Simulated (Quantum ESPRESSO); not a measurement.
## NbC (Fm-3m): coupling and resistivity with EPW

How strongly do phonons scatter the electrons of NbC (Fm-3m), and how dense must the meshes be?

Program: Quantum ESPRESSO 7.5. Level of theory: DFT PBE, scalar-relativistic, plane waves, PseudoDojo 0.4.1 norm-conserving pseudopotentials. Results are calculated unless marked as measured.

**Measured values to reproduce.**

For NbC (pressed powder pellet), “Superconductivity and topological aspects of the rock-salt carbides NbC and TaC” (2020, arxiv:2006.02321) gives, by specific heat: Sommerfeld coefficient γ (normal-state electronic specific-heat coefficient) 3 ± 0.4 mJ/(mol K²).

For NbC (single crystal grown from Co flux), “Superconductivity and Fermi Surface Nesting in the Candidate Dirac Semimetal NbC” (2020, arxiv:2010.14259) gives, by magnetic susceptibility (ZFC/FC, 20 Oe): superconducting transition temperature (Tc from magnetic susceptibility) 11.5 K.

This is a report of a sequence of runs, with most program output left out.

### 1. The starting structure

Symmetry: Fm-3m, No. 225, cubic system. The conventional cell has a = 4.469 Å, b = 4.469 Å, c = 4.469 Å, α = 90.00°, β = 90.00°, γ = 90.00°. Nearest to Nb lie 6 C at 2.23 Å. C has 6 Nb at 2.23 Å nearest. Farther neighbours are not listed.

### 2. Relaxation

The cell is relaxed under the functional used for all that follows.

File relax.in:

```
 &control
    calculation='vc-relax',
    prefix='x',
    outdir='./tmp',
    pseudo_dir='./pseudo',
    tprnfor=.true.,
    tstress=.true.,
    etot_conv_thr=1.0d-05,
    forc_conv_thr=4.0d-04,
 /
 &system
    ibrav=0,
    nat=2,
    ntyp=2,
    ecutwfc=82.0,
    occupations='smearing',
    smearing='mv',
    degauss=0.02,
 /
 &electrons
    conv_thr=1.0d-11,
 /
 &ions
 /
 &cell
    press_conv_thr=0.4,
 /
ATOMIC_SPECIES
 Nb     92.9064  Nb.upf
 C      12.0110  C.upf
CELL_PARAMETERS angstrom
     0.000000000    2.234550000    2.234550000
     2.234550000    0.000000000    2.234550000
     2.234550000    2.234550000    0.000000000
ATOMIC_POSITIONS crystal
 Nb     0.000000000   0.000000000   0.000000000
 C      0.500000000   0.500000000   0.500000000
K_POINTS automatic
 9 9 9 0 0 0
```

On the command line:

```sh
$ OMP_NUM_THREADS=1 mpirun -n 8 pw.x -nk 8 -in relax.in > relax.out
```

Wall time 12 s (8 MPI ranks of Arm Neoverse V2, shared host).

This step gave:

- free energy: -1859.8865 eV
- pressure: 0.02200 GPa
- volume per atom: 11.29 Å³/atom

The volume ends at 11.29 Å³ an atom, +1.2 % from the start.

### 3. Ground state

Linear response needs a tightly converged ground state.

File scf.in:

```
 &control
    calculation='scf',
    prefix='x',
    outdir='./tmp',
    pseudo_dir='./pseudo',
    tprnfor=.true.,
    tstress=.true.,
 /
 &system
    ibrav=0,
    nat=2,
    ntyp=2,
    ecutwfc=82.0,
    occupations='smearing',
    smearing='mv',
    degauss=0.02,
 /
 &electrons
    conv_thr=1.0d-12,
 /
ATOMIC_SPECIES
 Nb     92.9064  Nb.upf
 C      12.0110  C.upf
CELL_PARAMETERS angstrom
     0.000000000    2.243214800    2.243214800
     2.243214800    0.000000000    2.243214800
     2.243214800    2.243214800    0.000000000
ATOMIC_POSITIONS crystal
 Nb     0.000000000   0.000000000   0.000000000
 C      0.500000000   0.500000000   0.500000000
K_POINTS automatic
 9 9 9 0 0 0
```

On the command line:

```sh
$ OMP_NUM_THREADS=1 mpirun -n 8 pw.x -nk 8 -in scf.in > scf.out
```

Wall time 3.9 s (8 MPI ranks).

Numbers from this step:

```yaml
fermi_energy: 18.75 eV
```

The Fermi level lies at 18.75 eV and the pressure is 0.022 GPa.

### 4. Phonons on the coarse mesh

ph.x gives the dynamical matrices and the changes of the potential on a coarse q mesh, which EPW interpolates.

File ph.in:

```
phonons
 &inputph
    prefix='x',
    outdir='./tmp',
    tr2_ph=1.0d-14,
    fildyn='x.dyn',
    fildvscf='dvscf',
    ldisp=.true.,
    nq1=3,
    nq2=3,
    nq3=3,
    alpha_mix(1)=0.5,
    amass(1)=92.9064,
    amass(2)=12.011,
 /
```

On the command line:

```sh
$ OMP_NUM_THREADS=1 mpirun -n 8 ph.x -nk 8 -in ph.in > ph.out
```

It took 5.3 min on 8 MPI ranks.

This step gave:

- lowest frequency off the zone centre: 137.6 cm⁻¹
- largest magnitude of the acoustic modes at the zone centre, before the sum rule: 4.203 cm⁻¹

Frequencies at the irreducible wavevectors:

| q1 | q2 | q3 | star | mode 1 (cm⁻¹) | mode 2 (cm⁻¹) | mode 3 (cm⁻¹) | mode 4 (cm⁻¹) | mode 5 (cm⁻¹) | mode 6 (cm⁻¹) |
| --- | --- | --- | --- | --- | --- | --- | --- | --- | --- |
| 0 | 0 | 0 | 1 | 4.2 | 4.2 | 4.2 | 515.1 | 515.1 | 515.1 |
| 0 | 0 | 0.3333 | 8 | 143.7 | 143.7 | 233.2 | 566.3 | 566.3 | 624.6 |
| 0 | 0.3333 | 0.3333 | 6 | 137.6 | 180.6 | 180.6 | 515.2 | 515.2 | 561.7 |
| 0 | 0.3333 | -0.3333 | 12 | 144.3 | 189.4 | 223.7 | 540.3 | 581.1 | 588.3 |

The lowest mode off the zone centre lies at 138 cm⁻¹ and the highest of all solved modes at 625 cm⁻¹, so the solved wavevectors are stable. The acoustic modes at the centre lie within 4.2 cm⁻¹ of zero before the sum rule is imposed.

### 5. Bands for the check

Bands on a path serve later as the test of the Wannier interpolation; inside the frozen window, points that lie on the coarse mesh match by construction, and those between them test it.

File bands.in:

```
 &control
    calculation='bands',
    prefix='x',
    outdir='./tmp',
    pseudo_dir='./pseudo',
    verbosity='high',
 /
 &system
    ibrav=0,
    nat=2,
    ntyp=2,
    ecutwfc=82.0,
    occupations='smearing',
    smearing='mv',
    degauss=0.02,
    nbnd=41,
 /
 &electrons
    conv_thr=1.0d-10,
 /
ATOMIC_SPECIES
 Nb     92.9064  Nb.upf
 C      12.0110  C.upf
CELL_PARAMETERS angstrom
     0.000000000    2.243214800    2.243214800
     2.243214800    0.000000000    2.243214800
     2.243214800    2.243214800    0.000000000
ATOMIC_POSITIONS crystal
 Nb     0.000000000   0.000000000   0.000000000
 C      0.500000000   0.500000000   0.500000000
K_POINTS crystal
38
 0.37500000 0.37500000 0.75000000 0.02631579
 0.34615385 0.34615385 0.69230769 0.02631579
 0.31730769 0.31730769 0.63461538 0.02631579
 0.28846154 0.28846154 0.57692308 0.02631579
[the list of k-points goes on]
```

On the command line:

```sh
$ OMP_NUM_THREADS=1 mpirun -n 8 pw.x -nk 8 -in bands.in > bands.out
```

The job ended after 4.8 s (8 MPI ranks; 37 s of CPU time).

### 6. States on the coarse mesh

Wannier functions need the states on a full uniform k mesh, and the couplings need it to be a multiple of the q mesh.

File nscf.in:

```
 &control
    calculation='nscf',
    prefix='x',
    outdir='./tmp',
    pseudo_dir='./pseudo',
    verbosity='high',
 /
 &system
    ibrav=0,
    nat=2,
    ntyp=2,
    ecutwfc=82.0,
    occupations='smearing',
    smearing='mv',
    degauss=0.02,
    nbnd=41,
 /
 &electrons
    conv_thr=1.0d-11,
 /
ATOMIC_SPECIES
 Nb     92.9064  Nb.upf
 C      12.0110  C.upf
CELL_PARAMETERS angstrom
     0.000000000    2.243214800    2.243214800
     2.243214800    0.000000000    2.243214800
     2.243214800    2.243214800    0.000000000
ATOMIC_POSITIONS crystal
 Nb     0.000000000   0.000000000   0.000000000
 C      0.500000000   0.500000000   0.500000000
K_POINTS crystal
729
 0.00000000 0.00000000 0.00000000 0.00137174
 0.00000000 0.00000000 0.11111111 0.00137174
 0.00000000 0.00000000 0.22222222 0.00137174
 0.00000000 0.00000000 0.33333333 0.00137174
[the list of k-points goes on]
```

On the command line:

```sh
$ OMP_NUM_THREADS=1 mpirun -n 8 pw.x -nk 8 -in nscf.in > nscf.out
```

Run time: 85 s. Hardware: 8 MPI ranks.

### 7. Wannier functions and couplings

Projections Nb s, d and C s, p start 10 Wannier functions; states up to 2.5 eV over the Fermi level are frozen, and the projected functions are kept without the localisation step. Hamiltonian, force constants and couplings go to real space.

File epw1.in:

```
--
 &inputepw
    prefix='x',
    outdir='./tmp',
    dvscf_dir='./save',
    elph=.true.,
    etf_mem=1,
    nbndsub=10,
    bands_skipped='exclude_bands = 1-4',
    use_ws=.true.,
    vme='wannier',
    asr_typ='crystal',
    nk1=9,
    nk2=9,
    nk3=9,
    nq1=3,
    nq2=3,
    nq3=3,
    amass(1)=92.9064,
    amass(2)=12.011,
    epwwrite=.true.,
    epwread=.false.,
    wannierize=.true.,
    num_iter=0,
    dis_win_max=58.75,
    dis_froz_max=21.248,
    proj(1)='Nb:s;d',
    proj(2)='C:s;p',
    wdata(1)='dis_num_iter = 600',
    wdata(2)='guiding_centres = .true.',
    wdata(3)='num_print_cycles = 50',
    wdata(4)='dis_mix_ratio = 0.7',
    band_plot=.true.,
    filkf='path.dat',
    filqf='path.dat',
    fsthick=100.0,
    efermi_read=.true.,
    fermi_energy=18.7484,
 /
```

On the command line:

```sh
$ OMP_NUM_THREADS=1 mpirun -n 8 epw.x -nk 8 -in epw1.in > epw1.out
```

The job ended after 9.6 min (8 MPI ranks; 77 min of CPU time).

This step gave:

```yaml
r_m_s_error_of_the_interpolated_bands_from_2_ev_under_to_1_ev_over_the_fermi_level: 7.7 meV
largest_error_in_that_range: 25.5 meV
lowest_interpolated_frequency_on_the_path: 0 cm⁻¹
```

The electronic bands at the labelled points (eV, zero at the Fermi level; # counts the bands kept):

| point | #1 | #2 | #3 | #4 | #5 | #6 | #7 | #8 |
| --- | --- | --- | --- | --- | --- | --- | --- | --- |
| K | -11.35 | -5.12 | -4.22 | -3.48 | -0.31 | 2.43 | 3.35 | 5.49 |
| 0.46 of the way | -11.32 | -5.64 | -4.47 | -3.99 | 0.12 | 2.05 | 2.27 | 3.80 |
| Γ | -13.39 | -1.30 | -1.30 | -1.30 | -0.23 | -0.23 | -0.23 | 0.34 |
| halfway | -12.00 | -4.64 | -3.79 | -3.79 | 0.22 | 0.22 | 1.14 | 5.24 |
| L | -9.80 | -7.50 | -5.08 | -5.08 | 2.09 | 2.09 | 3.49 | 5.78 |
| halfway | -10.62 | -6.39 | -4.55 | -4.46 | 1.33 | 1.67 | 3.14 | 6.58 |
| W | -11.27 | -4.61 | -4.37 | -4.37 | 1.51 | 1.51 | 3.17 | 5.12 |
| halfway | -11.70 | -4.33 | -4.07 | -3.25 | -0.37 | 2.86 | 3.17 | 3.65 |
| X | -12.06 | -4.12 | -3.87 | -1.33 | -1.33 | 1.95 | 3.16 | 3.16 |

The same for Wannier interpolation:

| point | #1 | #2 | #3 | #4 | #5 | #6 | #7 | #8 |
| --- | --- | --- | --- | --- | --- | --- | --- | --- |
| K | -11.35 | -5.12 | -4.22 | -3.48 | -0.31 | 2.43 | 3.38 | 6.03 |
| Γ | -13.39 | -1.30 | -1.30 | -1.30 | -0.23 | -0.23 | -0.23 | 0.34 |
| L | -9.80 | -7.51 | -5.08 | -5.08 | 2.06 | 2.06 | 3.52 | 8.86 |
| W | -11.27 | -4.61 | -4.37 | -4.37 | 1.51 | 1.51 | 3.18 | 5.18 |
| X | -12.06 | -4.12 | -3.86 | -1.31 | -1.31 | 2.01 | 3.15 | 3.15 |

Phonon branches along the path, in cm⁻¹:

| point | branch 1 | branch 2 | branch 3 | branch 4 | branch 5 | branch 6 |
| --- | --- | --- | --- | --- | --- | --- |
| K | 157 | 182 | 211 | 532 | 561 | 562 |
| 0.46 of the way | 107 | 195 | 209 | 536 | 570 | 604 |
| Γ | 0 | 0 | 0 | 515 | 515 | 515 |
| halfway | 128 | 128 | 206 | 543 | 543 | 585 |
| L | 150 | 150 | 251 | 595 | 595 | 664 |
| halfway | 147 | 183 | 229 | 565 | 581 | 613 |
| W | 137 | 209 | 209 | 534 | 534 | 590 |
| halfway | 153 | 186 | 195 | 522 | 523 | 550 |
| X | 164 | 164 | 173 | 509 | 509 | 512 |

Near the Fermi level the interpolated bands miss those of pw.x by 8 meV r.m.s. and 26 meV at most, each level matched to the nearest interpolated one; the r.m.s. value is under the 60 meV set for going on.

### 8. Coupling and Tc: fine k 16×16×16, q 8×8×8, width 0.15 eV, window 0.61 eV

The couplings are interpolated to a fine mesh near the Fermi level; their sum gives α²F and λ, and the linearised gap equation gives Tc.

File a2f-1.in:

```
--
 &inputepw
    prefix='x',
    outdir='./tmp',
    dvscf_dir='./save',
    elph=.true.,
    etf_mem=1,
    nbndsub=10,
    bands_skipped='exclude_bands = 1-4',
    use_ws=.true.,
    vme='wannier',
    asr_typ='crystal',
    nk1=9,
    nk2=9,
    nk3=9,
    nq1=3,
    nq2=3,
    nq3=3,
    amass(1)=92.9064,
    amass(2)=12.011,
    epwwrite=.false.,
    epwread=.true.,
    wannierize=.false.,
    nkf1=16,
    nkf2=16,
    nkf3=16,
    nqf1=8,
    nqf2=8,
    nqf3=8,
    mp_mesh_k=.true.,
    ephwrite=.true.,
    eliashberg=.true.,
    liso=.true.,
    limag=.true.,
    tc_linear=.true.,
    tc_linear_solver='lapack',
    fsthick=0.61,
    degaussw=0.15,
    degaussq=0.5,
    nqstep=500,
    muc=0.13,
    wscut=0.3,
    nsiter=500,
    nstemp=7,
    temps=0.5 1.0 2.0 4.0 8.0 16.0 32.0,
 /
```

On the command line:

```sh
$ OMP_NUM_THREADS=1 mpirun -n 8 epw.x -nk 8 -in a2f-1.in > a2f-1.out
```

Wall time 77 s (8 MPI ranks).

Numbers from this step:

```
coupling constant λ                  : 1.241
log mean phonon energy ħω_log        : 28.32 meV
density of states at the Fermi level : 0.3858 states/eV a spin and cell
Fermi level on the fine mesh         : 18.72 eV
```

The a2F by phonon energy; read off at these points:

| phonon energy (meV) | a2F |
| --- | --- |
| 0.2 | 0 |
| 2.4 | 0 |
| 5.3 | 0 |
| 7.4 | 0 |
| 9.6 | 0.0092 |
| 12.5 | 0.0554 |
| 14.7 | 0.108 |
| 16.1 | 1.27 |
| 16.8 | 1.26 |
| 19.7 | 0.217 |
| 21.9 | 0.48 |
| 23.4 | 1.04 |
| 24.8 | 0.270 |
| 27.0 | 0.482 |
| 29.1 | 0.530 |
| 32.0 | 0.0023 |
| 34.2 | 0 |
| 36.4 | 0 |
| 39.3 | 0 |
| 41.5 | 0 |
| 43.6 | 0 |
| 46.5 | 0 |
| 48.7 | 0 |
| 50.9 | 0 |
| 53.8 | 0 |
| 55.9 | 0 |
| 58.1 | 0 |
| 61.0 | 0 |
| 63.2 | 0.083 |
| 65.4 | 1.17 |
| 67.5 | 1.31 |
| 68.3 | 0.766 |
| 70.4 | 0.647 |
| 71.9 | 1.34 |
| 73.3 | 0.487 |
| 75.5 | 0.663 |
| 77.7 | 0.0061 |
| 80.6 | 3.0e-4 |
| 82.7 | 0.0123 |
| 84.9 | 0 |
| 87.8 | 0 |
| 90.0 | 0 |

λ = 1.24 and ħω_log = 28.3 meV. The eigenvalue passes 1 near 32 K.

### 9. Resistivity: fine k 20×20×20, q 10×10×10, adaptive width, window 0.32 eV

The Boltzmann equation is solved by iteration on a fine mesh; only states within the window around the Fermi level enter.

File bte-1.in:

```
--
 &inputepw
    prefix='x',
    outdir='./tmp',
    dvscf_dir='./save',
    elph=.true.,
    etf_mem=1,
    nbndsub=10,
    bands_skipped='exclude_bands = 1-4',
    use_ws=.true.,
    vme='wannier',
    asr_typ='crystal',
    nk1=9,
    nk2=9,
    nk3=9,
    nq1=3,
    nq2=3,
    nq3=3,
    amass(1)=92.9064,
    amass(2)=12.011,
    epwwrite=.false.,
    epwread=.true.,
    wannierize=.false.,
    nkf1=20,
    nkf2=20,
    nkf3=20,
    nqf1=10,
    nqf2=10,
    nqf3=10,
    mp_mesh_k=.true.,
    scattering=.true.,
    iterative_bte=.true.,
    epmatkqread=.false.,
    assume_metal=.true.,
    int_mob=.false.,
    carrier=.false.,
    ngaussw=-99,
    mob_maxiter=200,
    broyden_beta=0.7,
    fsthick=0.32,
    degaussw=0.0,
    nstemp=6,
    temps=150 200 273 300 400 500,
    restart=.false.,
    selecqread=.false.,
 /
```

On the command line:

```sh
$ OMP_NUM_THREADS=1 mpirun -n 8 epw.x -nk 8 -in bte-1.in > bte-1.out
```

Wall time 2.1 min (8 MPI ranks).

Numbers from this step:

- iterations: 17
- resistivity at 300 K: 30.59 μΩ cm

Resistivity, by row:

| T (K) | rho_xx (μΩ cm) | rho_yy | rho_zz | relaxation-time approximation, mean of the axes (μΩ cm) |
| --- | --- | --- | --- | --- |
| 150 | 20.55 | 20.55 | 20.55 | 16.96 |
| 200 | 24.47 | 24.47 | 24.47 | 20.04 |
| 273 | 28.97 | 28.97 | 28.97 | 23.7 |
| 300 | 30.59 | 30.59 | 30.59 | 25.03 |
| 400 | 37.08 | 37.08 | 37.08 | 30.41 |
| 500 | 44.15 | 44.15 | 44.15 | 36.29 |

ρ(300 K) = 30.6 μΩ cm; the relaxation-time start gave 25.0. One mesh does not show convergence. The largest adaptive width printed is 0.70 eV, against a window of 0.32 eV outside which no state is counted.

### 10. Coupling and Tc, input with a fault, fine q mesh 10×10×10, fine mesh 10×10×10

A variant of the settings follows.

File bad.in:

```
--
 &inputepw
    prefix='x',
    outdir='./tmp',
    dvscf_dir='./save',
    elph=.true.,
    etf_mem=1,
    nbndsub=10,
    bands_skipped='exclude_bands = 1-4',
    use_ws=.true.,
    vme='wannier',
    asr_typ='crystal',
    nk1=9,
    nk2=9,
    nk3=9,
    nq1=3,
    nq2=3,
    nq3=3,
    amass(1)=92.9064,
    amass(2)=12.011,
    epwwrite=.false.,
    epwread=.true.,
    wannierize=.false.,
    nkf1=10,
    nkf2=10,
    nkf3=10,
    nqf1=10,
    nqf2=10,
    nqf3=10,
    mp_mesh_k=.true.,
    ephwrite=.true.,
    eliashberg=.true.,
    liso=.true.,
    limag=.true.,
    tc_linear=.true.,
    tc_linear_solver='lapack',
    fsthick=0.4,
    degaussw=0.01,
    degaussq=0.5,
    nqstep=500,
    muc=0.13,
    wscut=0.3,
    nsiter=500,
    nstemp=7,
    temps=0.5 1.0 2.0 4.0 8.0 16.0 32.0,
 /
```

On the command line:

```sh
$ OMP_NUM_THREADS=1 mpirun -n 8 epw.x -nk 8 -in bad.in > bad.out
```

It took 1.8 min on 8 MPI ranks; 14 min of CPU time.

Numbers from this step:

```
coupling constant λ                  : 4.413
log mean phonon energy ħω_log        : 29.05 meV
density of states at the Fermi level : 2.594 states/eV a spin and cell
Fermi level on the fine mesh         : 18.57 eV
```

This input has a delta width far below the mesh spacing, and its λ = 4.41 is no result.

### 11. Resistivity: fine k 26×26×26, q 13×13×13, adaptive width, window 0.32 eV

At these temperatures only states within a few k_B T of the Fermi level carry current, so the mesh must be dense; it is refined.

File bte-2.in:

```
--
 &inputepw
    prefix='x',
    outdir='./tmp',
    dvscf_dir='./save',
    elph=.true.,
    etf_mem=1,
    nbndsub=10,
    bands_skipped='exclude_bands = 1-4',
    use_ws=.true.,
    vme='wannier',
    asr_typ='crystal',
    nk1=9,
    nk2=9,
    nk3=9,
    nq1=3,
    nq2=3,
    nq3=3,
    amass(1)=92.9064,
    amass(2)=12.011,
    epwwrite=.false.,
    epwread=.true.,
    wannierize=.false.,
    nkf1=26,
    nkf2=26,
    nkf3=26,
    nqf1=13,
    nqf2=13,
    nqf3=13,
    mp_mesh_k=.true.,
    scattering=.true.,
    iterative_bte=.true.,
    epmatkqread=.false.,
    assume_metal=.true.,
    int_mob=.false.,
    carrier=.false.,
    ngaussw=-99,
    mob_maxiter=200,
    broyden_beta=0.7,
    fsthick=0.32,
    degaussw=0.0,
    nstemp=6,
    temps=150 200 273 300 400 500,
    restart=.false.,
    selecqread=.false.,
 /
```

On the command line:

```sh
$ OMP_NUM_THREADS=1 mpirun -n 8 epw.x -nk 8 -in bte-2.in > bte-2.out
```

It took 4.8 min on 8 MPI ranks; 39 min of CPU time.

This step gave:

| Quantity | Value |
| --- | --- |
| iterations | 16 |
| resistivity at 300 K | 20.25 μΩ cm |

Resistivity, by row:

| T (K) | rho_xx (μΩ cm) | rho_yy | rho_zz | relaxation-time approximation, mean of the axes (μΩ cm) |
| --- | --- | --- | --- | --- |
| 150 | 11.68 | 11.68 | 11.68 | 9.834 |
| 200 | 14.23 | 14.23 | 14.23 | 11.9 |
| 273 | 18.52 | 18.52 | 18.52 | 15.41 |
| 300 | 20.25 | 20.25 | 20.25 | 16.83 |
| 400 | 27.03 | 27.03 | 27.03 | 22.41 |
| 500 | 34.15 | 34.15 | 34.15 | 28.3 |

ρ(300 K) = 20.2 μΩ cm, against 30.6 before (-34 %); the relaxation-time start gave 16.8. The largest adaptive width printed is 0.29 eV, against a window of 0.32 eV outside which no state is counted.

### 12. Resistivity: fine k 32×32×32, q 16×16×16, adaptive width, window 0.32 eV

bte-3.in, as its differences from bte-2.in of step 11:

```diff
@@ -23,8 +23,8 @@
     wannierize=.false.,
-    nkf1=26,
-    nkf2=26,
-    nkf3=26,
-    nqf1=13,
-    nqf2=13,
-    nqf3=13,
+    nkf1=32,
+    nkf2=32,
+    nkf3=32,
+    nqf1=16,
+    nqf2=16,
+    nqf3=16,
     mp_mesh_k=.true.,
```

On the command line:

```sh
$ OMP_NUM_THREADS=1 mpirun -n 8 epw.x -nk 8 -in bte-3.in > bte-3.out
```

Run time: 9.7 min. Hardware: 8 MPI ranks; 78 min of CPU time.

Numbers from this step:

```yaml
resistivity_at_300_k: 21.56 μΩ cm
```

Resistivity, by row:

| T (K) | rho_xx (μΩ cm) | rho_yy | rho_zz | relaxation-time approximation, mean of the axes (μΩ cm) |
| --- | --- | --- | --- | --- |
| 150 | 12.37 | 12.37 | 12.37 | 10.49 |
| 200 | 14.93 | 14.93 | 14.93 | 12.55 |
| 273 | 19.64 | 19.64 | 19.64 | 16.4 |
| 300 | 21.56 | 21.56 | 21.56 | 17.98 |
| 400 | 29 | 29 | 29 | 24.11 |
| 500 | 36.49 | 36.49 | 36.49 | 30.32 |

ρ(300 K) = 21.6 μΩ cm, against 20.2 before (+7 %); the relaxation-time start gave 18.0. The largest adaptive width printed is 0.44 eV, against a window of 0.32 eV outside which no state is counted.

[end of part 1 of 2]

[The logs of pw.x and epw.x are selected lines.]

[Logs are printed without paths, hosts, clocks, repeated set-up lines and the standing remarks that a program may print on its own settings, such as how far it seeks lower states.]

[Hosts, paths, dates, database ids (printed as entryN), source tags and the programs' standing remarks are cut or masked in the printed files.]
